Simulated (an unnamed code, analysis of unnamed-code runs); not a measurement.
# Li9S3N (Pm-3m), nudged elastic band: H transfer from N to S (q = +1), part 2 of 3

Wanted: path and barrier of a jump of H in Li9S3N (Pm-3m) at charge +1. The case: H transfer from N to S, in a cell of 104 host atoms with 1 H put in.

unnamed code; plane-wave PAW DFT, PBEsol; nudged elastic band between two relaxed defect structures at fixed charge in a uniform background.

So far: The structure; Relaxation of the start point, charge +1; Relaxation of the end point, charge +1.

## (4) Nudged elastic band, charge +1

5 movable images are laid between the ends on a pair-potential path, which keeps atoms from colliding in the first guess. Each image feels the true force across the path and a spring force along it. The highest image is set to climb to the top of the path.

This step: plane-wave PAW DFT, PBEsol; nudged elastic band between two relaxed defect structures at fixed charge in a uniform background.

Contents of qp1.neb/input.yaml:

```yaml
crystal:
  lattice:
    - [10.90945599, 0.0, 0.0]
    - [0.0, 10.90945599, 0.0]
    - [0.0, 0.0, 10.90945599]
  atoms:
    - { symbol: Li, position: [0.39091464, 0.10821419, 0.39108142] }
    - { symbol: Li, position: [0.10746006, 0.10829729, 0.10882848] }
    - { symbol: Li, position: [0.38599794, 0.38692097, 0.38961241] }
    - { symbol: Li, position: [0.10762107, 0.39150359, 0.10844214] }
    - { symbol: Li, position: [0.39061483, 0.10848008, 0.10841415] }
    - { symbol: Li, position: [0.39092225, 0.39171223, 0.10806568] }
    - { symbol: Li, position: [0.24685088, 0.24770909, 0.24754766] }
    - { symbol: Li, position: [0.10735378, 0.39172879, 0.39111425] }
    - { symbol: Li, position: [0.10714786, 0.10804537, 0.39046747] }
    - { symbol: S, position: [0.24928932, 0.25014705, -0.00044406] }
    - { symbol: S, position: [-0.00069687, 0.25037583, 0.24959547] }
    - { symbol: S, position: [0.24951302, 0.00017313, 0.24959326] }
    - { symbol: "N", position: [-0.00066833, 0.00019989, 0.00087292] }
    - { symbol: Li, position: [0.39102293, 0.10848611, 0.89206775] }
    - { symbol: Li, position: [0.10723078, 0.10805691, 0.6078307] }
    - { symbol: Li, position: [0.39067763, 0.3916101, 0.8913399] }
    - { symbol: Li, position: [0.10694744, 0.39118536, 0.6083042] }
    - { symbol: Li, position: [0.3902826, 0.10779499, 0.60827238] }
    - { symbol: Li, position: [0.37741352, 0.37820621, 0.61256017] }
    - { symbol: Li, position: [0.24296694, 0.24382121, 0.75644413] }
    - { symbol: Li, position: [0.10763539, 0.39184345, 0.8920955] }
    - { symbol: Li, position: [0.10680956, 0.10771657, 0.89310675] }
    - { symbol: S, position: [0.24791257, 0.24877015, 0.49858348] }
    - { symbol: S, position: [-0.00066354, 0.24969228, 0.75050959] }
    - { symbol: S, position: [0.24883121, 0.00018889, 0.75051241] }
    - { symbol: "N", position: [-0.00067891, 0.00018528, 0.49944735] }
    - { symbol: Li, position: [0.38617078, 0.61357887, 0.38972017] }
    - { symbol: Li, position: [0.10773186, 0.60872181, 0.10849163] }
    - { symbol: Li, position: [0.39080472, 0.89228817, 0.39100819] }
    - { symbol: Li, position: [0.10736013, 0.8919174, 0.10877026] }
    - { symbol: Li, position: [0.390678, 0.60863872, 0.10783871] }
    - { symbol: Li, position: [0.39088993, 0.89186305, 0.10866698] }
    - { symbol: Li, position: [0.24688328, 0.75259335, 0.24757206] }
    - { symbol: Li, position: [0.10740223, 0.8923409, 0.39069147] }
    - { symbol: Li, position: [0.10712635, 0.60864267, 0.39088545] }
    - { symbol: S, position: [0.24931414, 0.750205, -0.00048186] }
    - { symbol: S, position: [-0.00068098, 0.74999836, 0.24960319] }
    - { symbol: S, position: [0.25085701, 0.5002068, 0.25141236] }
    - { symbol: "N", position: [-0.00066553, 0.50018997, 4.397e-05] }
    - { symbol: Li, position: [0.39081191, 0.60888928, 0.89140488] }
    - { symbol: Li, position: [0.10706868, 0.60901704, 0.60841778] }
    - { symbol: Li, position: [0.39093091, 0.89207381, 0.89200797] }
[... 6 lines left out ...]
    - { symbol: S, position: [0.24795184, 0.75157523, 0.49864873] }
    - { symbol: S, position: [-0.00065234, 0.75070552, 0.75053114] }
    - { symbol: S, position: [0.25024612, 0.500123, 0.74815664] }
    - { symbol: "N", position: [-0.00067314, 0.50019459, 0.49993396] }
[... 9 lines left out ...]
    - { symbol: S, position: [0.74934036, 0.2501822, -0.00048641] }
    - { symbol: S, position: [0.49935257, 0.2517166, 0.25141463] }
    - { symbol: S, position: [0.74913569, 0.00018778, 0.24960703] }
    - { symbol: "N", position: [0.49933049, 0.00019743, 4.465e-05] }
[... 9 lines left out ...]
    - { symbol: S, position: [0.75071047, 0.24881439, 0.49867156] }
    - { symbol: S, position: [0.49925273, 0.25110374, 0.74815247] }
    - { symbol: S, position: [0.74984372, 0.00020674, 0.75052831] }
    - { symbol: "N", position: [0.49933377, 0.00018326, 0.49993406] }
[... 9 lines left out ...]
    - { symbol: S, position: [0.74936755, 0.75022493, -0.00051791] }
    - { symbol: S, position: [0.49937776, 0.74865075, 0.2514074] }
    - { symbol: S, position: [0.74779093, 0.50023528, 0.25140706] }
    - { symbol: "N", position: [0.49932151, 0.50018678, -0.00056344] }
[... 9 lines left out ...]
    - { symbol: S, position: [0.75071465, 0.75157648, 0.49870559] }
    - { symbol: S, position: [0.49929137, 0.74924229, 0.74817007] }
    - { symbol: S, position: [0.74838182, 0.50016037, 0.74816438] }
    - { symbol: "N", position: [0.49928939, 0.50014714, 0.49957439] }
    - { symbol: H, position: [0.49951549, 0.50043605, 0.5952027] }
total_charge: 1
basis:
  ecutwfc: 420
  xc_grid: 2
hamiltonian:
  xc: pbesol
kpoints:
  mp_grid: { grid: [1, 1, 1], shift: [0.25, 0.25, 0.25] }
scf:
  occupations: { method: fixed }
  max_iter: 120
output:
  forces: true
neb:
  images: 5
  f_tol: 0.04
  climbing: true
  initial_path: idpp
  max_iterations: 45
  order_check: false
  final_atoms:
[... 9 lines left out ...]
    - { symbol: S, position: [0.249592, 0.24971634, 0.0016152] }
    - { symbol: S, position: [-0.00112771, 0.24986943, 0.24947481] }
    - { symbol: S, position: [0.24954809, 0.00015291, 0.24951397] }
    - { symbol: "N", position: [-0.00068622, 0.00021947, -0.00077604] }
[... 9 lines left out ...]
    - { symbol: S, position: [0.24952325, 0.24963481, 0.49738673] }
    - { symbol: S, position: [0.00326018, 0.25252201, 0.74951239] }
    - { symbol: S, position: [0.24959478, 0.00017013, 0.74952456] }
    - { symbol: "N", position: [-0.00071454, 0.00020832, 0.49979344] }
[... 12 lines left out ...]
    - { symbol: "N", position: [0.00064728, 0.50017882, 0.00015327] }
[... 12 lines left out ...]
    - { symbol: "N", position: [0.00064521, 0.50012992, 0.49886055] }
[... 12 lines left out ...]
    - { symbol: "N", position: [0.49979279, 0.00015402, -0.000943] }
[... 10 lines left out ...]
    - { symbol: S, position: [0.49581411, 0.25318983, 0.74951403] }
    - { symbol: S, position: [0.74950712, 0.00020516, 0.74951423] }
    - { symbol: "N", position: [0.49979354, 0.00012067, 0.49996815] }
[... 9 lines left out ...]
    - { symbol: S, position: [0.74962437, 0.74979141, -0.00207284] }
    - { symbol: S, position: [0.50032331, 0.75048339, 0.2495301] }
    - { symbol: S, position: [0.74959618, 0.50025234, 0.24950896] }
    - { symbol: "N", position: [0.49889804, 0.50031045, 0.00045302] }
[... 1 line left out ...]
    - { symbol: Li, position: [0.61025599, 0.60776328, 0.60855969] }
    - { symbol: Li, position: [0.89112151, 0.89178137, 0.89096953] }
    - { symbol: Li, position: [0.60805497, 0.89146439, 0.607979] }
    - { symbol: Li, position: [0.89037491, 0.60809651, 0.60824199] }
    - { symbol: Li, position: [0.89119709, 0.8918742, 0.60819089] }
    - { symbol: Li, position: [0.75072768, 0.75080553, 0.74948155] }
    - { symbol: Li, position: [0.60830133, 0.89176351, 0.89102141] }
    - { symbol: Li, position: [0.61034792, 0.6076681, 0.8901423] }
    - { symbol: S, position: [0.74963641, 0.7497812, 0.50106669] }
    - { symbol: S, position: [0.49586391, 0.74691109, 0.74953115] }
    - { symbol: S, position: [0.74994616, 0.50010434, 0.74947686] }
    - { symbol: "N", position: [0.49881946, 0.50021694, 0.49845152] }
    - { symbol: H, position: [0.37420065, 0.50330288, 0.75189338] }
```

Started as:

```bash
$ dft run input.yaml --threads 32 --pin off --max-ram 84787MiB --backend cuda --events-out ev --progress --plain --runs-dir out --max-vram 78GiB
```

Numbers of over 12 decimals in the logs are rounded to 6 here.

Log:

```text
Warning: neb: disabling space-group detection — the band's intermediate images generally break the endpoint symmetry, so the full k-mesh is solved, and no spatial operation symmetrises the density, ex [...]
[...]
Crystal: 105 atoms, lattice volume = 1298.402 Å³
Basis set: ecut = 420 eV, 25413 PW (Γ), exchange–correlation on 150×150×150 points (8 copies of the dense FFT grid, shifted against one another)
[...]
k-points: 1
[...]
SCF iter   1: F=—  HF=-39013.175040 eV  |F-HF|=—  |Δ(HF+E_count)|=         —  Δρ=4.17e-3  dr2=3.92e-1  ethr=1.77e-3  ⟨swp⟩=4.0  Hψ=963  notcnv=0  defer=102
[...]
SCF iter   2: F=—  HF=-39013.044114 eV  |F-HF|=—  |Δ(HF+E_count)|=   1.31e-1  Δρ=1.82e-3  dr2=6.40e-2  ethr=9.79e-5  ⟨swp⟩=2.0  Hψ=443  notcnv=0  defer=103
[...]
SCF iter   9: F=-39013.021384 eV  HF=-39013.021384 eV  |F-HF|=3.23e-9  |Δ(HF+E_count)|=   2.34e-7  Δρ=1.54e-6  dr2=3.47e-8  ethr=2.50e-11  ⟨swp⟩=3.0  Hψ=861  notcnv=0
SCF 1 converged in 9 iterations: F = -39013.021384 eV  dr2 = 3.47e-8
[...]
SCF 2 converged in 10 iterations: F = -39010.942518 eV  dr2 = 1.25e-8
[...]
SCF 9 converged in 8 iterations: F = -39011.237822 eV  dr2 = 3.14e-8
[...]
SCF 72 converged in 5 iterations: F = -39010.868620 eV  dr2 = 2.19e-8
[...]
```

Wall time 24 s (1 × NVIDIA GB200 with 32 threads of Arm Neoverse V2, shared host); peak memory 2.1 GiB; 98 s of CPU time.

The path, image by image:

```csv
image,path (Å),energy (eV),"H105: x, y, z (Å)"
0,0.000,0.0000,"5.449, 5.459, 6.493"
1,0.580,0.1300,"5.002, 5.458, 6.380"
2,1.160,0.4150,"4.569, 5.457, 6.317"
3,1.740,1.6490,"4.232, 5.456, 6.667"
4,2.320,2.1980,"3.879, 5.456, 7.019"
5,3.009,2.1520,"4.027, 5.464, 7.600"
6,3.698,2.0780,"4.082, 5.491, 8.203"
```

This step gave:

| Property | Result |
| --- | --- |
| free energy | -39010.8225 eV |
| barrier forward | 2.199 eV |
| barrier backward | 0.1200 eV |
| end less start | 2.079 eV |
| hop length | 2.189 Å |

Track of the atom that was set to move:

```csv
image,x (Å),y (Å),z (Å),nearest neighbour,distance (Å)
0,5.449,5.459,6.493,N,1.043
1,5.002,5.458,6.38,N,1.038
2,4.569,5.457,6.317,N,1.057
3,4.232,5.456,6.667,N,1.383
4,3.879,5.456,7.019,S,1.45
5,4.027,5.464,7.6,S,1.394
6,4.082,5.491,8.203,S,1.389
```

The band met its tolerance of 0.04 eV/Å after 14 iterations, with image 4 on top (the start counts as 0). H105, which moves farthest between the ends, has 1 N at 1.04 Å nearest at the start and 1 S at 1.45 Å at the top.

## (5) Single point at the start point, PBEsol, denser k-mesh

Three single points on a mesh of more k-points (start, top, end) test the sampling. The start is shown; top and end are run alike.

This step: plane-wave PAW DFT, PBEsol; single point of a defect supercell on a structure of the PBEsol path.

Contents of qp1.start.mesh/input.yaml:

```yaml
crystal:
  lattice:
    - [10.90945599, 0.0, 0.0]
    - [0.0, 10.90945599, 0.0]
    - [0.0, 0.0, 10.90945599]
  atoms:
    - { symbol: Li, position: [0.39091464, 0.10821419, 0.39108142] }
    - { symbol: Li, position: [0.10746006, 0.10829729, 0.10882848] }
    - { symbol: Li, position: [0.38599794, 0.38692097, 0.38961241] }
    - { symbol: Li, position: [0.10762107, 0.39150359, 0.10844214] }
    - { symbol: Li, position: [0.39061483, 0.10848008, 0.10841415] }
    - { symbol: Li, position: [0.39092225, 0.39171223, 0.10806568] }
    - { symbol: Li, position: [0.24685088, 0.24770909, 0.24754766] }
    - { symbol: Li, position: [0.10735378, 0.39172879, 0.39111425] }
    - { symbol: Li, position: [0.10714786, 0.10804537, 0.39046747] }
    - { symbol: S, position: [0.24928932, 0.25014705, -0.00044406] }
    - { symbol: S, position: [-0.00069687, 0.25037583, 0.24959547] }
    - { symbol: S, position: [0.24951302, 0.00017313, 0.24959326] }
    - { symbol: "N", position: [-0.00066833, 0.00019989, 0.00087292] }
    - { symbol: Li, position: [0.39102293, 0.10848611, 0.89206775] }
    - { symbol: Li, position: [0.10723078, 0.10805691, 0.6078307] }
    - { symbol: Li, position: [0.39067763, 0.3916101, 0.8913399] }
    - { symbol: Li, position: [0.10694744, 0.39118536, 0.6083042] }
    - { symbol: Li, position: [0.3902826, 0.10779499, 0.60827238] }
    - { symbol: Li, position: [0.37741352, 0.37820621, 0.61256017] }
    - { symbol: Li, position: [0.24296694, 0.24382121, 0.75644413] }
    - { symbol: Li, position: [0.10763539, 0.39184345, 0.8920955] }
    - { symbol: Li, position: [0.10680956, 0.10771657, 0.89310675] }
    - { symbol: S, position: [0.24791257, 0.24877015, 0.49858348] }
    - { symbol: S, position: [-0.00066354, 0.24969228, 0.75050959] }
    - { symbol: S, position: [0.24883121, 0.00018889, 0.75051241] }
    - { symbol: "N", position: [-0.00067891, 0.00018528, 0.49944735] }
    - { symbol: Li, position: [0.38617078, 0.61357887, 0.38972017] }
    - { symbol: Li, position: [0.10773186, 0.60872181, 0.10849163] }
    - { symbol: Li, position: [0.39080472, 0.89228817, 0.39100819] }
    - { symbol: Li, position: [0.10736013, 0.8919174, 0.10877026] }
    - { symbol: Li, position: [0.390678, 0.60863872, 0.10783871] }
    - { symbol: Li, position: [0.39088993, 0.89186305, 0.10866698] }
    - { symbol: Li, position: [0.24688328, 0.75259335, 0.24757206] }
    - { symbol: Li, position: [0.10740223, 0.8923409, 0.39069147] }
    - { symbol: Li, position: [0.10712635, 0.60864267, 0.39088545] }
    - { symbol: S, position: [0.24931414, 0.750205, -0.00048186] }
    - { symbol: S, position: [-0.00068098, 0.74999836, 0.24960319] }
    - { symbol: S, position: [0.25085701, 0.5002068, 0.25141236] }
    - { symbol: "N", position: [-0.00066553, 0.50018997, 4.397e-05] }
    - { symbol: Li, position: [0.39081191, 0.60888928, 0.89140488] }
    - { symbol: Li, position: [0.10706868, 0.60901704, 0.60841778] }
    - { symbol: Li, position: [0.39093091, 0.89207381, 0.89200797] }
    - { symbol: Li, position: [0.10713254, 0.89214866, 0.6077614] }
    - { symbol: Li, position: [0.37709774, 0.62204017, 0.61240428] }
    - { symbol: Li, position: [0.39058118, 0.89253291, 0.60852645] }
    - { symbol: Li, position: [0.24302311, 0.75662762, 0.75649012] }
    - { symbol: Li, position: [0.10709431, 0.89268378, 0.89338361] }
    - { symbol: Li, position: [0.10740542, 0.60850993, 0.89181752] }
    - { symbol: S, position: [0.24795184, 0.75157523, 0.49864873] }
    - { symbol: S, position: [-0.00065234, 0.75070552, 0.75053114] }
    - { symbol: S, position: [0.25024612, 0.500123, 0.74815664] }
    - { symbol: "N", position: [-0.00067314, 0.50019459, 0.49993396] }
    - { symbol: Li, position: [0.89147739, 0.10826515, 0.39068554] }
    - { symbol: Li, position: [0.60791984, 0.10854323, 0.10847278] }
    - { symbol: Li, position: [0.89139327, 0.3917204, 0.39099765] }
    - { symbol: Li, position: [0.60774864, 0.39156694, 0.10787641] }
    - { symbol: Li, position: [0.89103851, 0.10824144, 0.10873743] }
    - { symbol: Li, position: [0.89104719, 0.39169006, 0.10865033] }
    - { symbol: Li, position: [0.75172988, 0.24774284, 0.24755116] }
    - { symbol: Li, position: [0.61275258, 0.38700334, 0.38973287] }
    - { symbol: Li, position: [0.60772366, 0.10802223, 0.39088036] }
    - { symbol: S, position: [0.74934036, 0.2501822, -0.00048641] }
    - { symbol: S, position: [0.49935257, 0.2517166, 0.25141463] }
    - { symbol: S, position: [0.74913569, 0.00018778, 0.24960703] }
    - { symbol: "N", position: [0.49933049, 0.00019743, 4.465e-05] }
    - { symbol: Li, position: [0.89182236, 0.1079571, 0.89335628] }
    - { symbol: Li, position: [0.60820681, 0.1078904, 0.60841205] }
    - { symbol: Li, position: [0.89117678, 0.39183514, 0.89198747] }
    - { symbol: Li, position: [0.62113516, 0.37800898, 0.61239885] }
    - { symbol: Li, position: [0.89128449, 0.10800635, 0.60774788] }
    - { symbol: Li, position: [0.89171077, 0.39139354, 0.60852719] }
    - { symbol: Li, position: [0.75574114, 0.24390821, 0.75644855] }
    - { symbol: Li, position: [0.60805063, 0.39165395, 0.89143689] }
    - { symbol: Li, position: [0.60760226, 0.10830554, 0.89180464] }
    - { symbol: S, position: [0.75071047, 0.24881439, 0.49867156] }
    - { symbol: S, position: [0.49925273, 0.25110374, 0.74815247] }
    - { symbol: S, position: [0.74984372, 0.00020674, 0.75052831] }
    - { symbol: "N", position: [0.49933377, 0.00018326, 0.49993406] }
    - { symbol: Li, position: [0.89151139, 0.6088245, 0.39111004] }
    - { symbol: Li, position: [0.60788537, 0.60867395, 0.10794342] }
    - { symbol: Li, position: [0.89137873, 0.89227254, 0.39063176] }
    - { symbol: Li, position: [0.60781438, 0.89167108, 0.1084338] }
    - { symbol: Li, position: [0.89081343, 0.6087124, 0.10840225] }
    - { symbol: Li, position: [0.89129111, 0.89213284, 0.10899092] }
    - { symbol: Li, position: [0.75173885, 0.75259115, 0.24760933] }
    - { symbol: Li, position: [0.60800974, 0.89237731, 0.39113884] }
    - { symbol: Li, position: [0.61247412, 0.61340255, 0.38961408] }
    - { symbol: S, position: [0.74936755, 0.75022493, -0.00051791] }
    - { symbol: S, position: [0.49937776, 0.74865075, 0.2514074] }
    - { symbol: S, position: [0.74779093, 0.50023528, 0.25140706] }
    - { symbol: "N", position: [0.49932151, 0.50018678, -0.00056344] }
    - { symbol: Li, position: [0.89128259, 0.60870031, 0.89205745] }
    - { symbol: Li, position: [0.62153753, 0.62233106, 0.61270388] }
    - { symbol: Li, position: [0.89176231, 0.89266801, 0.89329082] }
    - { symbol: Li, position: [0.6081072, 0.89235699, 0.60834542] }
    - { symbol: Li, position: [0.89150507, 0.60901446, 0.60831292] }
    - { symbol: Li, position: [0.89155321, 0.89239108, 0.60799524] }
    - { symbol: Li, position: [0.7558486, 0.75670804, 0.75660514] }
    - { symbol: Li, position: [0.60787718, 0.89214129, 0.89208932] }
    - { symbol: Li, position: [0.60781473, 0.6087521, 0.89121941] }
    - { symbol: S, position: [0.75071465, 0.75157648, 0.49870559] }
    - { symbol: S, position: [0.49929137, 0.74924229, 0.74817007] }
    - { symbol: S, position: [0.74838182, 0.50016037, 0.74816438] }
    - { symbol: "N", position: [0.49928939, 0.50014714, 0.49957439] }
    - { symbol: H, position: [0.49951549, 0.50043605, 0.5952027] }
total_charge: 1
basis:
  ecutwfc: 420
  xc_grid: 2
hamiltonian:
  xc: pbesol
kpoints:
  mp_grid: { grid: [2, 2, 2], shift: [0.5, 0.5, 0.5] }
scf:
  occupations: { method: fixed }
  max_iter: 120
output:
  forces: true
  eigenvalues: true
checkpoint:
  write: "../qp1.start.mesh.run"
  compress: false
  write_wavefunctions: false
  write_every: 100000
```

Log:

```text
[...]
Crystal: 105 atoms, lattice volume = 1298.402 Å³
Basis set: ecut = 420 eV, 25413 PW (Γ), exchange–correlation on 150×150×150 points (8 copies of the dense FFT grid, shifted against one another)
Bands: 305, of which v1, the nominal top of the filled ones, is band 200 counted from 1 (199 counted from 0)
[...]
SCF iter   1: F=—  HF=-39013.173070 eV  |F-HF|=—  |Δ(HF+E_count)|=         —  Δρ=4.16e-3  dr2=3.92e-1  ethr=1.77e-3  ⟨swp⟩=4.2  Hψ=4192  notcnv=0  defer=406
[...]
SCF iter   2: F=—  HF=-39013.043459 eV  |F-HF|=—  |Δ(HF+E_count)|=   1.30e-1  Δρ=1.80e-3  dr2=6.38e-2  ethr=9.80e-5  ⟨swp⟩=2.0  Hψ=1924  notcnv=0  defer=412
[...]
SCF iter   7: F=—  HF=-39013.020552 eV  |F-HF|=—  |Δ(HF+E_count)|=   6.96e-4  Δρ=1.29e-5  dr2=2.32e-6  ethr=5.24e-9  ⟨swp⟩=2.0  Hψ=1728  notcnv=0  defer=104
SCF iter   8: F=—  HF=-39013.020553 eV  |F-HF|=—  |Δ(HF+E_count)|=   5.63e-7  Δρ=1.08e-5  dr2=1.84e-6  ethr=5.80e-10  ⟨swp⟩=3.0  Hψ=1340  notcnv=0  defer=104
[...]
SCF 1 converged in 9 iterations: F = -39013.020552 eV  dr2 = 2.98e-8
[...]
SCF converged after 9 iterations
[...]
```

Run time: 1.8 s. Hardware: 1 × NVIDIA GB200 with 32 threads; peak memory 1.2 GiB.

Numbers from this step:

- free energy: -39013.0206 eV

## (6) Barrier from single points, PBEsol, denser k-mesh

Analysis of the runs above: barrier from PBEsol single points on the PBEsol path.

It gives:

| Item | Value |
| --- | --- |
| barrier forward | 2.188 eV |
| barrier backward | 0.1085 eV |
| end less start | 2.080 eV |

This gives 2.188 eV against the band's 2.199 eV (backward 0.109 against 0.120 eV). This mesh holds only the band's own point and its sign variants, so it tests the average over those and no finer sampling.

(Continued in part 3 of 3.)

[Logs are printed without paths, hosts, clocks, repeated set-up lines and the standing remarks that a program may print on its own settings, such as how far it seeks lower states.]

[Hosts, paths, dates, database ids (printed as entryN), source tags and the programs' standing remarks are cut or masked in the printed files.]
